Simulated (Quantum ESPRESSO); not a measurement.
# Wannier-interpolated electron–phonon scattering in ZrN (Fm-3m)

Wanted: λ, Tc and ρ(T) of ZrN (Fm-3m) from Quantum ESPRESSO and EPW.

Method: DFT PBE, scalar-relativistic, plane waves, PseudoDojo 0.4.1 norm-conserving pseudopotentials, in Quantum ESPRESSO 7.5.

Report form: the programs' logs are mostly left out.

## 1. Starting point

It takes space group Fm-3m (No. 225, cubic). Conventional cell: a = 4.600 Å, b = 4.600 Å, c = 4.600 Å, α = 90.00°, β = 90.00°, γ = 90.00°. Nearest to Zr lie 6 N at 2.30 Å. Nearest to N lie 6 Zr at 2.30 Å. Farther neighbours and most contacts between anions are not listed.

## 2. Relaxation

The cell is relaxed under the functional used for all that follows.

relax.in

```
&control
   calculation = 'vc-relax'
   prefix = 'x'
   outdir = './tmp'
   pseudo_dir = './pseudo'
   tprnfor = .true.
   tstress = .true.
   etot_conv_thr = 1.0d-05
   forc_conv_thr = 4.0d-04
/
&system
   ibrav = 0
   nat = 2
   ntyp = 2
   ecutwfc = 84.0
   occupations = 'smearing'
   smearing = 'mv'
   degauss = 0.02
/
&electrons
   conv_thr = 1.0d-11
/
&ions
/
&cell
   press_conv_thr = 0.4
/
ATOMIC_SPECIES
 Zr     91.2240  Zr.upf
 N      14.0070  N.upf
CELL_PARAMETERS angstrom
     0.000000000    2.300000000    2.300000000
     2.300000000    0.000000000    2.300000000
     2.300000000    2.300000000    0.000000000
ATOMIC_POSITIONS crystal
 Zr     0.500000000   0.500000000   0.500000000
 N      0.000000000   0.000000000   0.000000000
K_POINTS automatic
 9 9 9 0 0 0
```

The run is started by

```sh
$ OMP_NUM_THREADS=1 mpirun -n 8 pw.x -nk 8 -in relax.in > relax.out
```

Wall time 11 s (8 MPI ranks of Arm Neoverse V2, shared host); 84 s of CPU time.

Numbers from this step:

| Property | Result |
| --- | --- |
| free energy | -1663.2598 eV |
| pressure | -0.001 GPa |
| volume per atom | 12.13 Å³/atom |

The volume ends at 12.13 Å³ an atom, -0.3 % from the start.

## 3. Ground state

Linear response needs a tightly converged ground state.

scf.in

```
&control
   calculation = 'scf'
   prefix = 'x'
   outdir = './tmp'
   pseudo_dir = './pseudo'
   tprnfor = .true.
   tstress = .true.
/
&system
   ibrav = 0
   nat = 2
   ntyp = 2
   ecutwfc = 84.0
   occupations = 'smearing'
   smearing = 'mv'
   degauss = 0.02
/
&electrons
   conv_thr = 1.0d-12
/
ATOMIC_SPECIES
 Zr     91.2240  Zr.upf
 N      14.0070  N.upf
CELL_PARAMETERS angstrom
     0.000000000    2.297931100    2.297931100
     2.297931100    0.000000000    2.297931100
     2.297931100    2.297931100    0.000000000
ATOMIC_POSITIONS crystal
 Zr     0.500000000   0.500000000   0.500000000
 N      0.000000000   0.000000000   0.000000000
K_POINTS automatic
 9 9 9 0 0 0
```

The run is started by

```sh
$ OMP_NUM_THREADS=1 mpirun -n 8 pw.x -nk 8 -in scf.in > scf.out
```

Wall time 4.3 s (8 MPI ranks); 33 s of CPU time.

This step gave:

```yaml
fermi_energy: 17.66 eV
pressure: -0.002 GPa
```

The Fermi level lies at 17.66 eV and the pressure is -0.002 GPa.

## 4. Phonons on the coarse mesh

ph.x gives the dynamical matrices and the changes of the potential on a coarse q mesh, which EPW interpolates.

ph.in

```
phonons
&inputph
   prefix = 'x'
   outdir = './tmp'
   tr2_ph = 1.0d-14
   fildyn = 'x.dyn'
   fildvscf = 'dvscf'
   ldisp = .true.
   nq1 = 3
   nq2 = 3
   nq3 = 3
   alpha_mix(1) = 0.5
   amass(1) = 91.224
   amass(2) = 14.007
/
```

The run is started by

```sh
$ OMP_NUM_THREADS=1 mpirun -n 8 ph.x -nk 8 -in ph.in > ph.out
```

Wall time 6.1 min (8 MPI ranks); 49 min of CPU time.

This step gave:

- lowest frequency off the zone centre: 143.6 cm⁻¹
- largest magnitude of the acoustic modes at the zone centre, before the sum rule: 7.019 cm⁻¹

Frequencies at the irreducible wavevectors:

```
q1      q2       q3  star  mode 1 (cm⁻¹)  mode 2 (cm⁻¹)  mode 3 (cm⁻¹)  mode 4 (cm⁻¹)  mode 5 (cm⁻¹)  mode 6 (cm⁻¹)
 0       0        0     1             -7             -7             -7          471.7          471.7          471.7
 0       0   0.3333     8          143.6          143.6          226.8          474.7          490.4          490.4
 0  0.3333   0.3333     6          173.4          173.4          183.5          466.7          466.7          470.6
 0  0.3333  -0.3333    12          162.8          190.5          213.6          445.3          471.8          495.2
```

The lowest mode off the zone centre lies at 144 cm⁻¹ and the highest of all solved modes at 495 cm⁻¹, so the solved wavevectors are stable. The acoustic modes at the centre lie within 7.0 cm⁻¹ of zero before the sum rule is imposed.

## 5. Bands for the check

Bands on a path serve later as the test of the Wannier interpolation; inside the frozen window, points that lie on the coarse mesh match by construction, and those between them test it.

bands.in

```
&control
   calculation = 'bands'
   prefix = 'x'
   outdir = './tmp'
   pseudo_dir = './pseudo'
   verbosity = 'high'
/
&system
   ibrav = 0
   nat = 2
   ntyp = 2
   ecutwfc = 84.0
   occupations = 'smearing'
   smearing = 'mv'
   degauss = 0.02
   nbnd = 41
/
&electrons
   conv_thr = 1.0d-10
/
ATOMIC_SPECIES
 Zr     91.2240  Zr.upf
 N      14.0070  N.upf
CELL_PARAMETERS angstrom
     0.000000000    2.297931100    2.297931100
     2.297931100    0.000000000    2.297931100
     2.297931100    2.297931100    0.000000000
ATOMIC_POSITIONS crystal
 Zr     0.500000000   0.500000000   0.500000000
 N      0.000000000   0.000000000   0.000000000
K_POINTS crystal
38
 0.37500000 0.37500000 0.75000000 0.02631579
 0.34615385 0.34615385 0.69230769 0.02631579
 0.31730769 0.31730769 0.63461538 0.02631579
 0.28846154 0.28846154 0.57692308 0.02631579
[the list of k-points goes on]
```

The run is started by

```sh
$ OMP_NUM_THREADS=1 mpirun -n 8 pw.x -nk 8 -in bands.in > bands.out
```

The job ended after 5.6 s (8 MPI ranks).

## 6. States on the coarse mesh

Wannier functions need the states on a full uniform k mesh, and the couplings need it to be a multiple of the q mesh.

nscf.in

```
&control
   calculation = 'nscf'
   prefix = 'x'
   outdir = './tmp'
   pseudo_dir = './pseudo'
   verbosity = 'high'
/
&system
   ibrav = 0
   nat = 2
   ntyp = 2
   ecutwfc = 84.0
   occupations = 'smearing'
   smearing = 'mv'
   degauss = 0.02
   nbnd = 41
/
&electrons
   conv_thr = 1.0d-11
/
ATOMIC_SPECIES
 Zr     91.2240  Zr.upf
 N      14.0070  N.upf
CELL_PARAMETERS angstrom
     0.000000000    2.297931100    2.297931100
     2.297931100    0.000000000    2.297931100
     2.297931100    2.297931100    0.000000000
ATOMIC_POSITIONS crystal
 Zr     0.500000000   0.500000000   0.500000000
 N      0.000000000   0.000000000   0.000000000
K_POINTS crystal
729
 0.00000000 0.00000000 0.00000000 0.00137174
 0.00000000 0.00000000 0.11111111 0.00137174
 0.00000000 0.00000000 0.22222222 0.00137174
 0.00000000 0.00000000 0.33333333 0.00137174
[the list of k-points goes on]
```

The run is started by

```sh
$ OMP_NUM_THREADS=1 mpirun -n 8 pw.x -nk 8 -in nscf.in > nscf.out
```

Wall time 99 s (8 MPI ranks).

## 7. Wannier functions and couplings

Projections Zr s, d and N p start 9 Wannier functions; states up to 2.5 eV over the Fermi level are frozen, and the projected functions are kept without the localisation step. Hamiltonian, force constants and couplings go to real space.

epw1.in

```
--
&inputepw
   prefix = 'x'
   outdir = './tmp'
   dvscf_dir = './save'
   elph = .true.
   etf_mem = 1
   nbndsub = 9
   bands_skipped = 'exclude_bands = 1-5'
   use_ws = .true.
   vme = 'wannier'
   asr_typ = 'crystal'
   nk1 = 9
   nk2 = 9
   nk3 = 9
   nq1 = 3
   nq2 = 3
   nq3 = 3
   amass(1) = 91.224
   amass(2) = 14.007
   epwwrite = .true.
   epwread = .false.
   wannierize = .true.
   num_iter = 0
   dis_win_max = 57.66
   dis_froz_max = 20.161
   proj(1) = 'Zr:s;d'
   proj(2) = 'N:p'
   wdata(1) = 'dis_num_iter = 600'
   wdata(2) = 'guiding_centres = .true.'
   wdata(3) = 'num_print_cycles = 50'
   wdata(4) = 'dis_mix_ratio = 0.7'
   band_plot = .true.
   filkf = 'path.dat'
   filqf = 'path.dat'
   fsthick = 100.0
   efermi_read = .true.
   fermi_energy = 17.6609
/
```

The run is started by

```sh
$ OMP_NUM_THREADS=1 mpirun -n 8 epw.x -nk 8 -in epw1.in > epw1.out
```

The job ended after 10 min (8 MPI ranks).

Numbers from this step:

- r.m.s. error of the interpolated bands from 2 eV under to 1 eV over the Fermi level: 6.5 meV
- largest error in that range: 20.3 meV
- lowest interpolated frequency on the path: 0 cm⁻¹

The electronic bands at the labelled points (eV, zero at the Fermi level; # counts the bands kept):

```
          point     #1     #2     #3     #4     #5     #6    #7
              K  -5.48  -4.75  -4.44  -0.70   3.37   3.63  5.10
0.46 of the way  -6.35  -5.21  -4.40   1.03   1.09   2.85  3.42
              Γ  -2.64  -2.64  -2.64  -0.39  -0.39  -0.39  1.57
        halfway  -5.60  -4.57  -4.57   0.63   1.07   1.07  4.67
              L  -7.63  -5.66  -5.66   2.98   3.04   3.04  4.75
        halfway  -6.62  -5.16  -5.13   1.44   1.88   3.62  5.60
              W  -5.41  -4.74  -4.74   1.02   1.02   4.48  4.56
        halfway  -4.67  -4.40  -4.39  -1.43   3.38   4.21  4.48
              X  -4.58  -3.45  -3.16  -3.16   3.34   4.47  4.47
```

The same for Wannier interpolation:

```
point     #1     #2     #3     #4     #5     #6    #7
    K  -5.48  -4.75  -4.44  -0.70   3.48   3.70  6.26
    Γ  -2.64  -2.64  -2.64  -0.39  -0.39  -0.39  1.57
    L  -7.64  -5.66  -5.66   2.96   3.00   3.00  7.98
    W  -5.41  -4.74  -4.74   1.01   1.01   4.50  5.73
    X  -4.58  -3.46  -3.15  -3.15   4.29   4.46  4.46
```

The phonon branches at the labelled points (cm⁻¹):

```
          point  branch 1  branch 2  branch 3  branch 4  branch 5  branch 6
              K       167       186       212       442       468       487
0.46 of the way       138       187       199       462       480       496
              Γ         0         0         0       472       472       472
        halfway       126       126       206       469       483       483
              L       152       152       237       482       500       500
        halfway       161       182       220       464       474       498
              W       162       204       204       448       448       495
        halfway       167       184       208       440       460       480
              X       170       170       203       439       466       466
```

Near the Fermi level the interpolated bands miss those of pw.x by 6 meV r.m.s. and 20 meV at most, each level matched to the nearest interpolated one; the r.m.s. value is under the 60 meV set for going on.

## 8. Coupling and Tc: fine k 16×16×16, q 8×8×8, width 0.15 eV, window 0.61 eV

The couplings are interpolated to a fine mesh near the Fermi level; their sum gives α²F and λ, and the linearised gap equation gives Tc.

a2f-1.in

```
--
&inputepw
   prefix = 'x'
   outdir = './tmp'
   dvscf_dir = './save'
   elph = .true.
   etf_mem = 1
   nbndsub = 9
   bands_skipped = 'exclude_bands = 1-5'
   use_ws = .true.
   vme = 'wannier'
   asr_typ = 'crystal'
   nk1 = 9
   nk2 = 9
   nk3 = 9
   nq1 = 3
   nq2 = 3
   nq3 = 3
   amass(1) = 91.224
   amass(2) = 14.007
   epwwrite = .false.
   epwread = .true.
   wannierize = .false.
   nkf1 = 16
   nkf2 = 16
   nkf3 = 16
   nqf1 = 8
   nqf2 = 8
   nqf3 = 8
   mp_mesh_k = .true.
   ephwrite = .true.
   eliashberg = .true.
   liso = .true.
   limag = .true.
   tc_linear = .true.
   tc_linear_solver = 'lapack'
   fsthick = 0.61
   degaussw = 0.15
   degaussq = 0.5
   nqstep = 500
   muc = 0.13
   wscut = 0.3
   nsiter = 500
   nstemp = 7
   temps = 0.5 1.0 2.0 4.0 8.0 16.0 32.0
/
```

The run is started by

```sh
$ OMP_NUM_THREADS=1 mpirun -n 8 epw.x -nk 8 -in a2f-1.in > a2f-1.out
```

The job ended after 74 s (8 MPI ranks).

This step gave:

```
coupling constant λ                  : 0.6880
log mean phonon energy ħω_log        : 31.44 meV
density of states at the Fermi level : 0.3767 states/eV a spin and cell
Fermi level on the fine mesh         : 17.66 eV
```

The a2F has structure finer than the step of the table below, so its rows give means over 2 meV, whole bins alone (the curve runs from 0.137 to 68.0 meV). Peaks (meV: height): 19.8: 0.931, 24.2: 0.846, 58.7: 1.68, 60.9: 1.17.

Table of a2F by phonon energy; means over each step:

phonon energy (meV), a2F and a bar:
```
        6       0.00 
        8       0.00 
       10       0.00 
       12       0.01 
       14       0.01 
       16       0.10 ##
       18       0.19 ####
       20       0.61 #############
       22       0.28 ######
       24       0.57 ############
       26       0.40 ########
       28       0.25 #####
       30       0.03 #
       32       0.00 
       34       0.00 
       36       0.00 
       38       0.00 
       40       0.00 
       42       0.00 
       44       0.00 
       46       0.00 
       48       0.00 
       50       0.00 
       52       0.00 
       54       0.10 ##
       56       0.48 ##########
       58       1.42 ##############################
       60       1.11 #######################
       62       0.55 ############
       64       0.00 
       66       0.00
```

λ = 0.688 and ħω_log = 31.4 meV. The eigenvalue passes 1 near 11 K.

## 9. Resistivity: fine k 20×20×20, q 10×10×10, adaptive width, window 0.32 eV

The Boltzmann equation is solved by iteration on a fine mesh; only states within the window around the Fermi level enter.

bte-1.in

```
--
&inputepw
   prefix = 'x'
   outdir = './tmp'
   dvscf_dir = './save'
   elph = .true.
   etf_mem = 1
   nbndsub = 9
   bands_skipped = 'exclude_bands = 1-5'
   use_ws = .true.
   vme = 'wannier'
   asr_typ = 'crystal'
   nk1 = 9
   nk2 = 9
   nk3 = 9
   nq1 = 3
   nq2 = 3
   nq3 = 3
   amass(1) = 91.224
   amass(2) = 14.007
   epwwrite = .false.
   epwread = .true.
   wannierize = .false.
   nkf1 = 20
   nkf2 = 20
   nkf3 = 20
   nqf1 = 10
   nqf2 = 10
   nqf3 = 10
   mp_mesh_k = .true.
   scattering = .true.
   iterative_bte = .true.
   epmatkqread = .false.
   assume_metal = .true.
   int_mob = .false.
   carrier = .false.
   ngaussw = -99
   mob_maxiter = 200
   broyden_beta = 0.7
   fsthick = 0.32
   degaussw = 0.0
   nstemp = 6
   temps = 150 200 273 300 400 500
   restart = .false.
   selecqread = .false.
/
```

The run is started by

```sh
$ OMP_NUM_THREADS=1 mpirun -n 8 epw.x -nk 8 -in bte-1.in > bte-1.out
```

Elapsed: 2.2 min, on 8 MPI ranks; 18 min of CPU time.

Numbers from this step:

```yaml
iterations: 16
resistivity_at_300_k: 11.27 μΩ cm
```

Resistivity, by row:

```
T (K)  rho_xx (μΩ cm)  rho_yy  rho_zz  relaxation-time approximation, mean of the axes (μΩ cm)
  150            6.73    6.73    6.73                                                    5.401
  200           8.059   8.059   8.059                                                    6.449
  273           10.31   10.31   10.31                                                    8.241
  300           11.27   11.27   11.27                                                    9.006
  400           15.32   15.32   15.32                                                    12.26
  500           19.86   19.86   19.86                                                    15.92
```

ρ(300 K) = 11.3 μΩ cm; the relaxation-time start gave 9.01. One mesh does not show convergence. The largest adaptive width printed is 0.44 eV, against a window of 0.32 eV outside which no state is counted.

## 10. Resistivity, input with a fault, fine q mesh 8×8×8, fine mesh 8×8×8

Another input is tried.

bad.in, as its differences from bte-1.in of step 9:

```diff
@@ -23,8 +23,8 @@
    wannierize = .false.
-   nkf1 = 20
-   nkf2 = 20
-   nkf3 = 20
-   nqf1 = 10
-   nqf2 = 10
-   nqf3 = 10
+   nkf1 = 8
+   nkf2 = 8
+   nkf3 = 8
+   nqf1 = 8
+   nqf2 = 8
+   nqf3 = 8
    mp_mesh_k = .true.
```

The run is started by

```sh
$ OMP_NUM_THREADS=1 mpirun -n 8 epw.x -nk 8 -in bad.in > bad.out
```

The job ended after 58 s (8 MPI ranks).

This step gave:

- iterations: 15
- resistivity at 300 K: 13.83 μΩ cm

Resistivity, by row:

```
T (K)  rho_xx (μΩ cm)  rho_yy  rho_zz  relaxation-time approximation, mean of the axes (μΩ cm)
  150           5.225   5.225   5.225                                                    4.555
  200           8.014   8.014   8.014                                                    6.928
  273           12.37   12.37   12.37                                                    10.57
  300           13.83   13.83   13.83                                                    11.76
  400           18.11   18.11   18.11                                                    15.21
  500           21.56   21.56   21.56                                                    17.97
```

This input has a fine mesh far too coarse, and its ρ(300 K) = 13.8 μΩ cm is no result.

Between step 9 and this run (fine q mesh 8×8×8 and fine mesh 8×8×8) the value for the resistivity at 300 K moves from 11.3 μΩ cm to 13.8 μΩ cm (+23 %).

(Part 1 of 2 ends here.)

[The logs of pw.x and epw.x are selected lines.]

[Logs are printed without paths, hosts, clocks, repeated set-up lines and the standing remarks that a program may print on its own settings, such as how far it seeks lower states.]

[Hosts, paths, dates, database ids (printed as entryN), source tags and the programs' standing remarks are cut or masked in the printed files.]
